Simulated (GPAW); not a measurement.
## Cost against accuracy in the optics of InTe

Settings are changed, step by step, from a base run on InTe.

Program: GPAW 26.7.0. Level of theory: DFT, PBE, plane-wave PAW (GPAW data sets), scalar-relativistic, RPA, optical limit. Results are calculated unless marked as measured.

### Step 1. Set-up

Symmetry: Pm-3m, No. 221, cubic system. The conventional cell has a = 3.610 Å, b = 3.610 Å, c = 3.610 Å, α = 90.00°, β = 90.00°, γ = 90.00°. Te has 8 In at 3.13 Å nearest. Nearest to In lie 8 Te at 3.13 Å. Farther neighbours and most contacts between anions are not listed.

Coordinates:

```cif
data_structure
_symmetry_space_group_name_H-M 'Pm-3m'
_symmetry_Int_Tables_number 221
_cell_length_a 3.6100
_cell_length_b 3.6100
_cell_length_c 3.6100
_cell_angle_alpha 90.000
_cell_angle_beta 90.000
_cell_angle_gamma 90.000
_cell_volume 47.05
loop_
_atom_site_label
_atom_site_type_symbol
_atom_site_symmetry_multiplicity
_atom_site_Wyckoff_symbol
_atom_site_fract_x
_atom_site_fract_y
_atom_site_fract_z
_atom_site_occupancy
Te1 Te 1 b 0.50000 0.50000 0.50000 1
In1 In 1 a 0.00000 0.00000 0.00000 1
```

### Step 2. Ground state

First the ground state: is it a metal or has it a gap?

This step: DFT, PBE, plane-wave PAW (GPAW data sets), scalar-relativistic, ground state (GPAW 26.7.0).

Contents of gs.py:

```python
from ase import Atoms
from ase.dft.bandgap import bandgap
from gpaw import GPAW, PW, FermiDirac

atoms = Atoms(['Te', 'In'],
              cell=[[3.61000000, 0.00000000, 0.00000000],
                    [0.00000000, 3.61000000, 0.00000000],
                    [0.00000000, 0.00000000, 3.61000000]],
              scaled_positions=[[0.50000000, 0.50000000, 0.50000000],
                                [0.00000000, 0.00000000, 0.00000000]],
              pbc=[True, True, True])
atoms.calc = GPAW(mode=PW(450), xc='PBE', kpts={'size': (6, 6, 6), 'gamma': True},
                  occupations=FermiDirac(0.05), maxiter=150, txt='gs.txt')
print('energy (eV)', atoms.get_potential_energy())
print('Fermi level (eV)', atoms.calc.get_fermi_level())
print('valence electrons', atoms.calc.get_number_of_electrons())
print('gap (eV)', bandgap(atoms.calc, output=None)[0])
print('direct gap (eV)', bandgap(atoms.calc, direct=True, output=None)[0])
atoms.calc.write('gs.gpw')
```

On the command line:

```console
$ OMP_NUM_THREADS=1 python gs.py
```

Numbers of over 12 decimals in the logs are rounded to 6 here.

The log of the run:

```text
__  _  _
 | _ |_)|_||  |
 |__||  | ||/\| - 26.7.0

Versions:
  Python: 3.12.14
  ASE:    3.29.0
  Numpy:  2.5.5
  Scipy:  1.18.1
  Libxc:  7.0.0

Input parameters:
  mode=PW(ecut=450.000000),
  kpts=MonkhorstPack(size=(6, 6, 6), gamma=True),
  maxiter=150,
  occupations=Occupations(name='fermi-dirac', width=0.05, fixmagmom=False),
  xc=XC(name='PBE')

Diagonalizing LCAO Hamiltonian
Converting LCAO to pw mode
[...]
| band index |      eig [eV] | occ [0-2] |
|          0 |        -5.426 |     2.000 |
|        ... |               |           |
|          2 |        -5.244 |     2.000 |
|          3 |        -5.244 |     2.000 |
[...]
|         11 |        12.961 |     0.000 |
|         12 |        17.941 |     0.000 |

No gap
No difference between direct/indirect transitions

--- standard output ---
energy (eV) -5.735732
Fermi level (eV) 9.190239
valence electrons 19.0
gap (eV) 0.0
direct gap (eV) 0.0
[key lines of the parts left out:]
Converged in 8 steps
Free energy:      -5.741008
dipole moment: (-12.174905, -12.174905, -12.174905)  # |e|*Ang
```

Run time: 4.5 s. Hardware: 1 thread of Arm Neoverse V2, shared host; peak memory 0.13 GiB.

Read-outs, printed or worked out from the files:

| Item | Value |
| --- | --- |
| energy | -5.736 eV |
| Fermi energy | 9.190 eV |
| electrons | 19 |

There are states at the Fermi level within the smearing, so the occupations stay smeared and the carriers get a Drude term.

### Step 3. Bands for the response

The response needs many more empty bands than the density does.

This step: DFT, PBE, plane-wave PAW (GPAW data sets), scalar-relativistic, bands at fixed density (GPAW 26.7.0).

Contents of nscf.py:

```python
from ase.dft.bandgap import bandgap
from gpaw import GPAW, FermiDirac

calc = GPAW('gs.gpw').fixed_density(kpts={'size': (12, 12, 12), 'gamma': True}, nbands=41, convergence={'bands': 35},
                                    occupations=FermiDirac(0.05), txt='nscf.txt')
print('gap (eV)', bandgap(calc, output=None)[0])
print('direct gap (eV)', bandgap(calc, direct=True, output=None)[0])
print('top band over the Fermi level (eV)', min(calc.get_eigenvalues(kpt=k)[34] for k in range(len(calc.get_ibz_k_points()))) - calc.get_fermi_level())
calc.write('full.gpw', mode='all')
```

On the command line:

```console
$ OMP_NUM_THREADS=1 python nscf.py
```

The log of the run:

```text
Diagonalizing LCAO Hamiltonian
Converting LCAO to pw mode
convergence criteria:
- Maximum integral of absolute [eigenst]ate change: 4e-08 eV^2 / valence electron
maximum number of iterations: 150

SCF iterations
|iter     |      energy | eigst |  dens |
|iter:   1||             | +3.49 |       |
|iter:   2||             | +2.04 |       |
|iter:   3||             | +1.04 |       |
[...]
|iter:  13||             | -6.56 |       |
|iter:  14||             | -7.14 |       |
|iter:  15||             | -7.53c|       |
SCF steps: 15
  __  _  _
 | _ |_)|_||  |
 |__||  | ||/\| - 26.7.0

Versions:
  Python: 3.12.14
  ASE:    3.29.0
  Numpy:  2.5.5
  Scipy:  1.18.1
  Libxc:  7.0.0

Input parameters:
  mode=PW(ecut=450.000000),
  convergence={'bands': 35},
  gpts=array([18, 18, 18]),
  kpts=MonkhorstPack(size=(12, 12, 12), gamma=True),
  maxiter=150,
  nbands=41,
  occupations=Occupations(name='fermi-dirac', width=0.05, fixmagmom=False),
  parallel={},
  xc=XC(name='PBE')

--- standard output ---
gap (eV) 0.0
direct gap (eV) 0.0
top band over the Fermi level (eV) 24.661614
```

Elapsed: 78 s, on 1 thread; peak memory 0.21 GiB.

### Step 4. Dielectric function, RPA

Transitions between filled and empty bands, summed over the zone, give the optical response, so mesh, band count and broadening shape it.

The induced potential is part of this response.

This step: DFT, PBE, plane-wave PAW (GPAW data sets), scalar-relativistic, RPA, optical limit (GPAW 26.7.0).

Contents of df.py:

```python
from gpaw.response.df import DielectricFunction

df = DielectricFunction('full.gpw', frequencies={'type': 'nonlinear', 'domega0': 0.03, 'omega2': 8},
                        ecut=50,
                        eta=0.2,
                        nbands=35,
                        rate=0.03,
                        txt='df.txt')
for direction in ['x']:
    df.get_dielectric_function(xc='RPA', direction=direction, filename=f'df_{direction}.csv')
```

On the command line:

```console
$ OMP_NUM_THREADS=1 python df.py
```

The log of the run:

```text
Using integrator: PointIntegrator
NonLinearFrequencyDescriptor(from 0.000 to 47.973 eV, 460 points)
Nonperiodic BCs:  [False False False]
Using integrator: PointIntegrator
NonLinearFrequencyDescriptor(from 0.000 to 47.973 eV, 460 points)
Nonperiodic BCs:  [False False False]
Using integrator: PointIntegrator

Calculating chi0 body with:
    Ground state adapter containing:
    Number of spins: 1
    Number of kpoints: 1728
    Number of irreducible kpoints: 84
    Number of completely occupied states: 7
    Number of partially occupied states: 13

[...]
Integral kind: spectral function wings

Calculating drude chi0 with:
    Number of frequency points:460
    Plasma frequency decay rate: 0.03 eV

    Ground state adapter containing:
    Number of spins: 1
    Number of kpoints: 1728
    Number of irreducible kpoints: 84
    Number of completely occupied states: 7
    Number of partially occupied states: 13

Symmetries of q_c:
    Direct symmetries (Uq -> q): 48
    Indirect symmetries (TUq -> q): 0
In total 48 allowed symmetries.

84 groups of equivalent kpoints. 95.138889% reduction.

Integral kind: intraband
Plasma frequency:
[[10.32+0.j  0.  +0.j  0.  +0.j]
 [ 0.  +0.j 10.32+0.j  0.  +0.j]
 [ 0.  +0.j  0.  +0.j 10.32+0.j]]
```

Run time: 12 s. Hardware: 1 thread; peak memory 0.24 GiB.

Sum at mesh points, not converged in k. Im ε, E ∥ x against photon energy; read off at these points:

```tsv
photon energy (eV)	Im ε, E ∥ x
0.50	56.4
1.00	14.3
1.50	18.5
2.00	25.7
2.50	17.2
2.86	20.0
3.00	18.9
3.50	14.1
4.00	11.5
4.50	10.3
5.00	6.78
5.50	6.00
6.00	4.20
6.50	3.83
7.00	3.15
7.50	2.41
8.00	1.95
8.50	1.51
9.00	1.14
9.50	1.11
10.00	1.17
10.50	0.903
11.00	0.569
11.50	0.493
12.00	0.581
12.50	0.699
13.00	0.549
13.50	0.484
14.00	0.513
14.50	0.476
```

The most distinct maxima of the Im ε, E ∥ x lie at 2.06 and 2.86 eV, the highest at 2.06 eV. 

### Step 5. Broadening, 0.5 eV

Only the lines' width or shape changes, not the transitions.

Changes to df.py since step 4:

```diff
@@ -4,3 +4,3 @@
                         ecut=50,
-                        eta=0.2,
+                        eta=0.5,
                         nbands=35,
```

On the command line:

```console
$ OMP_NUM_THREADS=1 python df.py
```

The log of the run:

```text
Using integrator: PointIntegrator
NonLinearFrequencyDescriptor(from 0.000 to 47.973 eV, 460 points)
Nonperiodic BCs:  [False False False]
Using integrator: PointIntegrator
NonLinearFrequencyDescriptor(from 0.000 to 47.973 eV, 460 points)
Nonperiodic BCs:  [False False False]
Using integrator: PointIntegrator

Calculating chi0 body with:
    Ground state adapter containing:
    Number of spins: 1
    Number of kpoints: 1728
    Number of irreducible kpoints: 84
    Number of completely occupied states: 7
    Number of partially occupied states: 13

[...]
Integral kind: spectral function wings

Calculating drude chi0 with:
    Number of frequency points:460
    Plasma frequency decay rate: 0.03 eV

    Ground state adapter containing:
    Number of spins: 1
    Number of kpoints: 1728
    Number of irreducible kpoints: 84
    Number of completely occupied states: 7
    Number of partially occupied states: 13

Symmetries of q_c:
    Direct symmetries (Uq -> q): 48
    Indirect symmetries (TUq -> q): 0
In total 48 allowed symmetries.

84 groups of equivalent kpoints. 95.138889% reduction.

Integral kind: intraband
Plasma frequency:
[[10.32+0.j  0.  +0.j  0.  +0.j]
 [ 0.  +0.j 10.32+0.j  0.  +0.j]
 [ 0.  +0.j  0.  +0.j 10.32+0.j]]
```

The job ended after 12 s (1 thread; peak memory 0.24 GiB).

The runs together. Table of Im ε by photon energy; read off at these points:

```tsv
photon energy (eV)	base run	broadening, 0.5 eV
0.50	56.4	55.5
1.00	14.3	14.9
1.50	18.5	16.0
2.00	25.7	18.9
2.50	17.2	16.9
2.86	20.0	16.3
3.00	18.9	15.9
3.50	14.1	13.4
4.00	11.5	11.1
4.50	10.3	9.21
5.00	6.78	7.14
5.50	6.00	5.90
6.00	4.20	4.65
6.50	3.83	3.88
7.00	3.15	3.25
7.50	2.41	2.60
8.00	1.95	2.10
8.50	1.51	1.66
9.00	1.14	1.40
9.50	1.11	1.28
10.00	1.17	1.16
10.50	0.903	0.955
11.00	0.569	0.741
11.50	0.493	0.648
12.00	0.581	0.658
12.50	0.699	0.682
13.00	0.549	0.615
13.50	0.484	0.552
14.00	0.513	0.536
14.50	0.476	0.505
```

The most distinct maxima of the Im ε (base run) lie at 2.06 and 2.86 eV, the highest at 2.06 eV. 

### Step 6. Carrier damping, 0.4 eV

The Drude term's damping is changed.

Changes to df.py since step 5:

```diff
@@ -4,5 +4,5 @@
                         ecut=50,
-                        eta=0.5,
+                        eta=0.2,
                         nbands=35,
-                        rate=0.03,
+                        rate=0.4,
                         txt='df.txt')
```

On the command line:

```console
$ OMP_NUM_THREADS=1 python df.py
```

The log of the run:

```text
Using integrator: PointIntegrator
NonLinearFrequencyDescriptor(from 0.000 to 47.973 eV, 460 points)
Nonperiodic BCs:  [False False False]
Using integrator: PointIntegrator
NonLinearFrequencyDescriptor(from 0.000 to 47.973 eV, 460 points)
Nonperiodic BCs:  [False False False]
Using integrator: PointIntegrator

Calculating chi0 body with:
    Ground state adapter containing:
    Number of spins: 1
    Number of kpoints: 1728
    Number of irreducible kpoints: 84
    Number of completely occupied states: 7
    Number of partially occupied states: 13

[...]
Integral kind: spectral function wings

Calculating drude chi0 with:
    Number of frequency points:460
    Plasma frequency decay rate: 0.4 eV

    Ground state adapter containing:
    Number of spins: 1
    Number of kpoints: 1728
    Number of irreducible kpoints: 84
    Number of completely occupied states: 7
    Number of partially occupied states: 13

Symmetries of q_c:
    Direct symmetries (Uq -> q): 48
    Indirect symmetries (TUq -> q): 0
In total 48 allowed symmetries.

84 groups of equivalent kpoints. 95.138889% reduction.

Integral kind: intraband
Plasma frequency:
[[10.32+0.j  0.  +0.j  0.  +0.j]
 [ 0.  +0.j 10.32+0.j  0.  +0.j]
 [ 0.  +0.j  0.  +0.j 10.32+0.j]]
```

Wall time 12 s (1 thread); peak memory 0.24 GiB.

The runs together. The Im ε by photon energy; read off at these points:

```tsv
photon energy (eV)	base run	carrier damping, 0.4 eV
0.50	56.4	-
1.00	14.3	-
1.50	18.5	38.6
2.00	25.7	34.7
2.50	17.2	22.0
2.86	20.0	23.2
3.00	18.9	21.7
3.50	14.1	15.9
4.00	11.5	12.7
4.50	10.3	11.1
5.00	6.78	7.40
5.50	6.00	6.47
6.00	4.20	4.56
6.50	3.83	4.11
7.00	3.15	3.38
7.50	2.41	2.60
8.00	1.95	2.10
8.50	1.51	1.64
9.00	1.14	1.25
9.50	1.11	1.20
10.00	1.17	1.25
10.50	0.903	0.971
11.00	0.569	0.628
11.50	0.493	0.545
12.00	0.581	0.626
12.50	0.699	0.739
13.00	0.549	0.585
13.50	0.484	0.516
14.00	0.513	0.542
14.50	0.476	0.502
```

### Step 7. Coarser mesh, 8×8×8

A change of the response mesh tests the sum over the zone.

This step: DFT, PBE, plane-wave PAW (GPAW data sets), scalar-relativistic, bands at fixed density (GPAW 26.7.0).

Changes to nscf.py since step 3:

```diff
@@ -3,3 +3,3 @@
 
-calc = GPAW('gs.gpw').fixed_density(kpts={'size': (12, 12, 12), 'gamma': True}, nbands=41, convergence={'bands': 35},
+calc = GPAW('gs.gpw').fixed_density(kpts={'size': (8, 8, 8), 'gamma': True}, nbands=41, convergence={'bands': 35},
                                     occupations=FermiDirac(0.05), txt='nscf.txt')
```

On the command line:

```console
$ OMP_NUM_THREADS=1 python nscf.py
```

The log of the run:

```text
Diagonalizing LCAO Hamiltonian
Converting LCAO to pw mode
convergence criteria:
- Maximum integral of absolute [eigenst]ate change: 4e-08 eV^2 / valence electron
maximum number of iterations: 150

SCF iterations
|iter     |      energy | eigst |  dens |
|iter:   1||             | +3.49 |       |
|iter:   2||             | +2.04 |       |
|iter:   3||             | +1.07 |       |
[...]
|iter:  13||             | -6.52 |       |
|iter:  14||             | -7.06 |       |
|iter:  15||             | -7.50c|       |
SCF steps: 15
  __  _  _
 | _ |_)|_||  |
 |__||  | ||/\| - 26.7.0

Versions:
  Python: 3.12.14
  ASE:    3.29.0
  Numpy:  2.5.5
  Scipy:  1.18.1
  Libxc:  7.0.0

Input parameters:
  mode=PW(ecut=450.000000),
  convergence={'bands': 35},
  gpts=array([18, 18, 18]),
  kpts=MonkhorstPack(size=(8, 8, 8), gamma=True),
  maxiter=150,
  nbands=41,
  occupations=Occupations(name='fermi-dirac', width=0.05, fixmagmom=False),
  parallel={},
  xc=XC(name='PBE')

--- standard output ---
gap (eV) 0.0
direct gap (eV) 0.0
top band over the Fermi level (eV) 24.661614
```

Run time: 33 s. Hardware: 1 thread; peak memory 0.17 GiB.

### Step 8. Dielectric function on the coarser mesh, 8×8×8

The spectrum is a sum over the zone, so the mesh is the first thing to converge.

This step: DFT, PBE, plane-wave PAW (GPAW data sets), scalar-relativistic, RPA, optical limit (GPAW 26.7.0).

Changes to df.py since step 6:

```diff
@@ -6,3 +6,3 @@
                         nbands=35,
-                        rate=0.4,
+                        rate=0.03,
                         txt='df.txt')
```

On the command line:

```console
$ OMP_NUM_THREADS=1 python df.py
```

The log of the run:

```text
Using integrator: PointIntegrator
NonLinearFrequencyDescriptor(from 0.000 to 48.339 eV, 461 points)
Nonperiodic BCs:  [False False False]
Using integrator: PointIntegrator
NonLinearFrequencyDescriptor(from 0.000 to 48.339 eV, 461 points)
Nonperiodic BCs:  [False False False]
Using integrator: PointIntegrator

Calculating chi0 body with:
    Ground state adapter containing:
    Number of spins: 1
    Number of kpoints: 512
    Number of irreducible kpoints: 35
    Number of completely occupied states: 7
    Number of partially occupied states: 13

[...]
Integral kind: spectral function wings

Calculating drude chi0 with:
    Number of frequency points:461
    Plasma frequency decay rate: 0.03 eV

    Ground state adapter containing:
    Number of spins: 1
    Number of kpoints: 512
    Number of irreducible kpoints: 35
    Number of completely occupied states: 7
    Number of partially occupied states: 13

Symmetries of q_c:
    Direct symmetries (Uq -> q): 48
    Indirect symmetries (TUq -> q): 0
In total 48 allowed symmetries.

35 groups of equivalent kpoints. 93.1640625% reduction.

Integral kind: intraband
Plasma frequency:
[[4.74-0.j 0.  -0.j 0.  +0.j]
 [0.  +0.j 4.74-0.j 0.  +0.j]
 [0.  +0.j 0.  +0.j 4.74-0.j]]
```

Wall time 6.1 s (1 thread); peak memory 0.23 GiB.

The sum runs over mesh points 0.22 Å⁻¹ apart with no interpolation, so peaks are partly noise of the mesh, and the Drude plasma energy, a sum over the Fermi surface, isn't converged.

The runs together. The Im ε by photon energy; read off at these points:

```tsv
photon energy (eV)	base run	dielectric function on the coarser mesh, 8×8×8
0.50	56.4	37.0
1.00	14.3	14.0
1.50	18.5	21.7
2.00	25.7	37.0
2.10	25.5	39.6
2.50	17.2	14.6
2.86	20.0	15.6
3.00	18.9	20.2
3.26	17.1	21.9
3.50	14.1	17.0
4.00	11.5	10.4
4.50	10.3	7.07
5.00	6.78	7.03
5.50	6.00	6.71
6.00	4.20	5.04
6.50	3.83	3.07
7.00	3.15	2.14
7.50	2.41	2.14
8.00	1.95	2.87
8.50	1.51	1.90
9.00	1.14	1.46
9.50	1.11	1.29
10.00	1.17	0.653
10.50	0.903	0.566
11.00	0.569	0.573
11.50	0.493	0.644
12.00	0.581	0.577
12.50	0.699	0.633
13.00	0.549	0.501
13.50	0.484	0.565
14.00	0.513	0.614
14.50	0.476	0.510
```

### Step 9. Summary of results

What this shows: The carriers' damping of 0.03 eV is typed, not computed; it shapes the response at the lowest energies. Spin-orbit coupling is left out although heavy atoms are present. GPAW's carrier term has the form −ωp²/(ω + i·rate)², which damps like twice the rate and fails at low energy, so the curves leave the lowest energies out. In the base run the sum runs over mesh points 0.15 Å⁻¹ apart with no interpolation, so peaks are partly noise of the mesh, and the Drude plasma energy, a sum over the Fermi surface, isn't converged.

[Machine, clock and banner lines and Python warnings are left out of the logs.]

[Logs are printed without paths, hosts, clocks, repeated set-up lines and the standing remarks that a program may print on its own settings, such as how far it seeks lower states.]

[Hosts, paths, dates, database ids (printed as entryN), source tags and the programs' standing remarks are cut or masked in the printed files.]
